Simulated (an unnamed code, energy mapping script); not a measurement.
# MnHO2 monolayer: energy mapping under PBE+U with a computed U, part 3 of 3

Aim: the exchange couplings of MnHO2 monolayer from the energies of a few collinear orders, and the ordering temperature that they give.

PBE with U on Mn d by linear response, ortho-atomic projectors; plane waves, U on orthogonalised atomic orbitals unless named otherwise, collinear spin, no spin–orbit coupling.

So far. Step 9 (Run 6 (uncompensated ++−; cell C, 12 atoms)): The run ends ferrimagnetic, 13.15 meV a magnetic atom above the parallel order of its cell. Step 10 (Run 7 (parallel; cell D, 12 atoms)): The run ends ferromagnetic. For each magnetic atom its energy differs from the parallel run of the first cell by 0.02 meV, an error that one common reference would have brought in.

**11. Run 8 (uncompensated ++−; cell D, 12 atoms)**

Level of this step: PBE with U = 5.32 eV on Mn d, ortho-atomic projectors (unnamed code).

This order reverses 0 of the 2 neighbours at 2.89 Å, 2.67 of the 4 neighbours at 3.18 Å and 2.67 of the 4 neighbours at 5.17 Å, counted for an average magnetic atom.

File input.yaml:

```yaml
crystal:
  lattice:
    - [9.53054976, 1.74e-07, 0.0]
    - [-1.31282392, 2.572505041, 0.0]
    - [0.0, 0.0, 18.054585]
  atoms:
    - { symbol: Mn, position: [0.017894333, 0.026841, 0.531876], spin: 4.5 }
    - { symbol: Mn, position: [0.351227667, 0.026841, 0.531876], spin: 4.5 }
    - { symbol: Mn, position: [0.684561, 0.026841, 0.531876], spin: -4.5 }
    - { symbol: O, position: [0.259874667, 0.3898115, 0.472568] }
    - { symbol: O, position: [0.593208, 0.3898115, 0.472568] }
    - { symbol: O, position: [0.926541333, 0.3898115, 0.472568] }
    - { symbol: O, position: [0.112161, 0.668241, 0.584593] }
    - { symbol: O, position: [0.445494333, 0.668241, 0.584593] }
    - { symbol: O, position: [0.778827667, 0.668241, 0.584593] }
    - { symbol: H, position: [0.268699333, 0.4030485, 0.415407] }
    - { symbol: H, position: [0.602032667, 0.4030485, 0.415407] }
    - { symbol: H, position: [0.935366, 0.4030485, 0.415407] }
magnetization:
  spin_polarized: true
kpoints:
  mp_grid: { grid: [4, 12, 1] }
hamiltonian:
  xc: pbe
  hubbard:
    sites:
      - { species: Mn, l: d, u_eff: 5.32 }
      - { site: 0, l: d, u_eff: 5.32, starting_ns: [{ spin: up, occupation_matrix: mn1_major }, { spin: down, occupation_matrix: mn1_minor }] }
      - { site: 1, l: d, u_eff: 5.32, starting_ns: [{ spin: up, occupation_matrix: mn1_major }, { spin: down, occupation_matrix: mn1_minor }] }
      - { site: 2, l: d, u_eff: 5.32, starting_ns: [{ spin: up, occupation_matrix: mn1_minor }, { spin: down, occupation_matrix: mn1_major }] }
    projectors: ortho-atomic
    occupation_matrices:
      mn1_major:
        matrix:
          - [0.996, -0.001, 0.0, -0.002, -0.002]
          - [-0.001, 0.938, 0.097, 0.067, -0.054]
          - [0.0, 0.097, 0.797, -0.138, 0.097]
          - [-0.002, 0.067, -0.138, 0.901, 0.065]
          - [-0.002, -0.054, 0.097, 0.065, 0.943]
      mn1_minor:
        matrix:
          - [0.058, -0.009, -0.004, 0.004, 0.006]
          - [-0.009, 0.106, -0.037, -0.018, 0.047]
          - [-0.004, -0.037, 0.16, 0.075, -0.037]
          - [0.004, -0.018, 0.075, 0.124, -0.014]
          - [0.006, 0.047, -0.037, -0.014, 0.115]
scf:
  occupations: { method: fermi_dirac, width: 0.05 }
output:
  eigenvalues: true
```

Started as:

```
$ dft run input.yaml --threads 4 --pin off --max-ram 8192MiB --backend cpu --events-out ev --progress --plain --runs-dir out
```

Numbers of over 12 decimals in the logs are rounded to 6 here.

What it wrote:

```text
[...]
Crystal: 12 atoms, lattice volume = 442.651 Å³
Basis set: ecut = 420 eV, 8657 PW (Γ)
Bands: 61, of which v1, the nominal top of the filled ones, is band 42 counted from 1 (41 counted from 0)
Symmetry: 1 space group operations
k-points: 26 of 48 (time reversal used)
[...]
Starting moments: Σ|m| = 13.5 μB on 3 of 12 sites
[...]
k-point 1 ↑: bands = [... 38 lower, -3.5484, -3.4195, -3.0937, -2.3931, -2.0021, -1.4502, -0.5872, 0.3842, ... 15 higher]
  k-point 2 ↑: bands = [... 38 lower, -3.4908, -3.2974, -2.8336, -2.3193, -2.0356, -1.5942, -0.3130, -0.0340, ... 15 higher]
  k-point 25 ↓: bands = [... 38 lower, -2.3304, -2.1907, -0.2983, 2.2051, 2.3017, 2.4564, 2.4600, 2.7670, ... 15 higher]
Occupation matrices written to <dir>
[key lines of the parts left out:]
SCF converged after 23 iterations
Magnetization: 3.9999 μB (44.0000 up, 40.0000 down)
Free energy (F): -15141.069862 eV
Fermi energy:    -1.056336 eV
```

The job ended after 84 s (4 threads of Arm Neoverse V1, shared host; peak memory 1.6 GiB).

The run ends ferrimagnetic, 4.78 meV a magnetic atom above the parallel order of its cell.

**12. Parallel start in cell E (12 atoms)**

A new cell needs its own zero of energy.

This run holds the same structure in another cell (a 9.531 → 5.174 Å, b 2.888 → 8.664 Å, γ 117.0 → 33.2°).

File input.yaml:

```yaml
crystal:
  lattice:
    - [0.55120208, 5.14501014, 0.0]
    - [-3.93847176, 7.717515123, 0.0]
    - [0.0, 0.0, 18.054585]
  atoms:
    - { symbol: Mn, position: [0.053683, 0.973158333, 0.531876], spin: 4.5 }
    - { symbol: Mn, position: [0.053683, 0.306491667, 0.531876], spin: 4.5 }
    - { symbol: Mn, position: [0.053683, 0.639825, 0.531876], spin: 4.5 }
    - { symbol: O, position: [0.779624, 0.610187833, 0.472568] }
    - { symbol: O, position: [0.779624, 0.943521167, 0.472568] }
    - { symbol: O, position: [0.779624, 0.2768545, 0.472568] }
    - { symbol: O, position: [0.336483, 0.998425, 0.584593] }
    - { symbol: O, position: [0.336483, 0.331758333, 0.584593] }
    - { symbol: O, position: [0.336483, 0.665091667, 0.584593] }
    - { symbol: H, position: [0.806098, 0.596950833, 0.415407] }
    - { symbol: H, position: [0.806098, 0.930284167, 0.415407] }
    - { symbol: H, position: [0.806098, 0.2636175, 0.415407] }
magnetization:
  spin_polarized: true
kpoints:
  mp_grid: { grid: [9, 9, 1] }
hamiltonian:
  xc: pbe
  hubbard:
    sites:
      - { species: Mn, l: d, u_eff: 5.32 }
      - { site: 0, l: d, u_eff: 5.32, starting_ns: [{ spin: up, occupation_matrix: mn1_major }, { spin: down, occupation_matrix: mn1_minor }] }
      - { site: 1, l: d, u_eff: 5.32, starting_ns: [{ spin: up, occupation_matrix: mn1_major }, { spin: down, occupation_matrix: mn1_minor }] }
      - { site: 2, l: d, u_eff: 5.32, starting_ns: [{ spin: up, occupation_matrix: mn1_major }, { spin: down, occupation_matrix: mn1_minor }] }
    projectors: ortho-atomic
    occupation_matrices:
      mn1_major:
        matrix:
          - [0.996, -0.001, 0.0, -0.002, -0.002]
          - [-0.001, 0.938, 0.097, 0.067, -0.054]
          - [0.0, 0.097, 0.797, -0.138, 0.097]
          - [-0.002, 0.067, -0.138, 0.901, 0.065]
          - [-0.002, -0.054, 0.097, 0.065, 0.943]
      mn1_minor:
        matrix:
          - [0.058, -0.009, -0.004, 0.004, 0.006]
          - [-0.009, 0.106, -0.037, -0.018, 0.047]
          - [-0.004, -0.037, 0.16, 0.075, -0.037]
          - [0.004, -0.018, 0.075, 0.124, -0.014]
          - [0.006, 0.047, -0.037, -0.014, 0.115]
scf:
  occupations: { method: fermi_dirac, width: 0.05 }
output:
  eigenvalues: true
```

What it wrote:

```text
[...]
Crystal: 12 atoms, lattice volume = 442.651 Å³
Basis set: ecut = 420 eV, 8699 PW (Γ)
Bands: 61, of which v1, the nominal top of the filled ones, is band 42 counted from 1 (41 counted from 0)
Symmetry: 3 space group operations
k-points: 41 of 81 (time reversal used)
[...]
Starting moments: Σ|m| = 13.5 μB on 3 of 12 sites
[...]
k-point 1 ↑: bands = [... 38 lower, -4.2013, -4.1470, -3.9825, -3.7482, -3.5055, -3.4809, -2.5742, -2.0152, ... 15 higher]
  k-point 2 ↑: bands = [... 38 lower, -4.3940, -4.3877, -4.0302, -3.7660, -3.4038, -3.2472, -2.4570, -2.0056, ... 15 higher]
  k-point 40 ↓: bands = [... 38 lower, 1.9613, 2.3910, 2.4240, 2.4802, 2.7057, 2.7460, 2.8124, 2.9293, ... 15 higher]
Occupation matrices written to <dir>
[key lines of the parts left out:]
SCF converged after 17 iterations
Magnetization: 11.9984 μB (47.9992 up, 36.0008 down)
Free energy (F): -15141.085006 eV
Fermi energy:    -0.859019 eV
```

Run time: 1.7 min. Hardware: 4 threads; peak memory 2.2 GiB; 6.7 min of CPU time.

The run ends ferromagnetic. For each magnetic atom its energy differs from the parallel run of the first cell by 0.02 meV, an error that one common reference would have brought in.

**13. Order 10: uncompensated ++−, cell E of 12 atoms**

This order reverses 1.33 of the 2 neighbours at 2.89 Å, 2.67 of the 4 neighbours at 3.18 Å and 0 of the 4 neighbours at 5.17 Å, counted for an average magnetic atom.

Changes to input.yaml since step 12:

```diff
@@ -8,3 +8,3 @@
     - { symbol: Mn, position: [0.053683, 0.306491667, 0.531876], spin: 4.5 }
-    - { symbol: Mn, position: [0.053683, 0.639825, 0.531876], spin: 4.5 }
+    - { symbol: Mn, position: [0.053683, 0.639825, 0.531876], spin: -4.5 }
     - { symbol: O, position: [0.779624, 0.610187833, 0.472568] }
@@ -29,3 +29,3 @@
       - { site: 1, l: d, u_eff: 5.32, starting_ns: [{ spin: up, occupation_matrix: mn1_major }, { spin: down, occupation_matrix: mn1_minor }] }
-      - { site: 2, l: d, u_eff: 5.32, starting_ns: [{ spin: up, occupation_matrix: mn1_major }, { spin: down, occupation_matrix: mn1_minor }] }
+      - { site: 2, l: d, u_eff: 5.32, starting_ns: [{ spin: up, occupation_matrix: mn1_minor }, { spin: down, occupation_matrix: mn1_major }] }
     projectors: ortho-atomic
```

What it wrote:

```text
[...]
Crystal: 12 atoms, lattice volume = 442.651 Å³
Basis set: ecut = 420 eV, 8699 PW (Γ)
Bands: 61, of which v1, the nominal top of the filled ones, is band 42 counted from 1 (41 counted from 0)
Symmetry: 1 space group operations
k-points: 41 of 81 (time reversal used)
[...]
Starting moments: Σ|m| = 13.5 μB on 3 of 12 sites
[...]
k-point 1 ↑: bands = [... 38 lower, -3.6824, -3.2362, -2.9005, -2.5955, -2.1824, -1.5366, -0.6890, -0.3909, ... 15 higher]
  k-point 2 ↑: bands = [... 38 lower, -3.6932, -3.1459, -2.8457, -2.5381, -2.1060, -1.6708, -0.4776, -0.3606, ... 15 higher]
  k-point 40 ↓: bands = [... 38 lower, -2.5190, -2.0960, -0.1738, 0.6065, 1.2376, 2.1607, 2.4767, 2.5633, ... 15 higher]
Occupation matrices written to <dir>
[key lines of the parts left out:]
SCF converged after 22 iterations
Magnetization: 4.0000 μB (44.0000 up, 40.0000 down)
Free energy (F): -15141.041072 eV
Fermi energy:    -1.104309 eV
```

It took 2.1 min on 4 threads; peak memory 2.2 GiB; 8.4 min of CPU time.

The run ends ferrimagnetic, 14.37 meV a magnetic atom above the parallel order of its cell.

**14. The fit**

Each energy difference is a sum of couplings weighted by the pairs that the order reverses. A few near shells are fitted to the differences by least squares. Energies are those extrapolated to zero occupation width, not the free energies F.

Energies from the parallel order of the same cell:

| order | atoms | energy (meV a magnetic atom) | moments (μB) | moments kept as typed | opposed neighbours at 2.89, 3.18, 5.17 Å |
| --- | --- | --- | --- | --- | --- |
| parallel in cell A | 8 | 0.00 | 3.45 | yes | 0, 0, 0 |
| compensated +− in cell A | 8 | 18.39 | 3.40 | yes | 2, 2, 2 |
| parallel in cell B | 8 | 0.00 | 3.45 | yes | 0, 0, 0 |
| compensated +− in cell B | 8 | 4.64 | 3.42 | yes | 0, 4, 4 |
| parallel in cell C | 12 | 0.00 | 3.45 | yes | 0, 0, 0 |
| uncompensated ++− in cell C | 12 | 13.15 | 3.39 to 3.43 | yes | 1.33, 1.33, 2.67 |
| parallel in cell D | 12 | 0.00 | 3.45 | yes | 0, 0, 0 |
| uncompensated ++− in cell D | 12 | 4.78 | 3.42 to 3.44 | yes | 0, 2.67, 2.67 |
| parallel in cell E | 12 | 0.00 | 3.45 | yes | 0, 0, 0 |
| uncompensated ++− in cell E | 12 | 14.37 | 3.38 to 3.42 | yes | 1.33, 2.67, 0 |

Couplings from the energies, with E = −Σ J e·e over ordered pairs:

| pair | distance (Å) | neighbours | J (meV) |
| --- | --- | --- | --- |
| Mn–Mn | 2.89 | 2 | 3.75 |
| Mn–Mn | 3.18 | 4 | 0.751 |
| Mn–Mn | 5.17 | 4 | -0.125 |
| Mn–Mn | 5.66 | 2 | 0.404 |

These orders cannot tell some unfitted shells from fitted ones: the value at 2.89 Å holds J(2.89) + 2 J(8.61), the value at 3.18 Å holds J(3.18) + J(7.76) + J(8.09), the value at 5.17 Å holds J(5.17) − J(8.09) + J(8.61) and the value at 5.66 Å holds J(5.66) + 2 J(8.09) − 2 J(8.61); other unfitted shells add to the values wholly or in part.

Adding the shell at 5.78 Å gives 3.4, 0.75, -0.17, 0.63 and 0.50 meV, an exact solve that tests nothing.

**15. What came out**

| Quantity | Value |
| --- | --- |
| lowest order tried | parallel |
| largest fitted value (a combination of shells), Mn–Mn at 2.89 Å | 3.75 meV |

**Reading.** Of the orders tried, MnHO2 monolayer prefers parallel moments under PBE+U (5.32 eV, computed). The largest fitted value is 3.8 meV, at 2.89 Å. It is a combination of shells that these orders cannot split, so neither its size nor its sign can be laid on that pair alone. The orders also reverse pairs at 5.78 and 6.35 Å, which are not fitted, so the fitted values hold their part too. With 5 differences for 4 couplings the fit misses by 0.73 meV at most, a small part of the spread. In the fitted orders moments change by up to 2.1 % against the parallel run of the same cell, so their size stays put. The program narrowed the symmetry for the carried occupation matrices. Where that marks an ordered orbital filling, bonds of one length need not share one coupling; each fitted J is a mean over the bonds that the orders reverse.

[Logs and program files are shortened in this print: banners, set-up blocks, solver, clock and traceback lines can be left out without a mark of their own.]

[Logs are printed without paths, hosts, clocks, repeated set-up lines and the standing remarks that a program may print on its own settings, such as how far it seeks lower states.]

[Hosts, paths, dates, database ids (printed as entryN), source tags and the programs' standing remarks are cut or masked in the printed files.]

[Where a cell is said to come from a database of computed structures, the database is the Materials Project.]
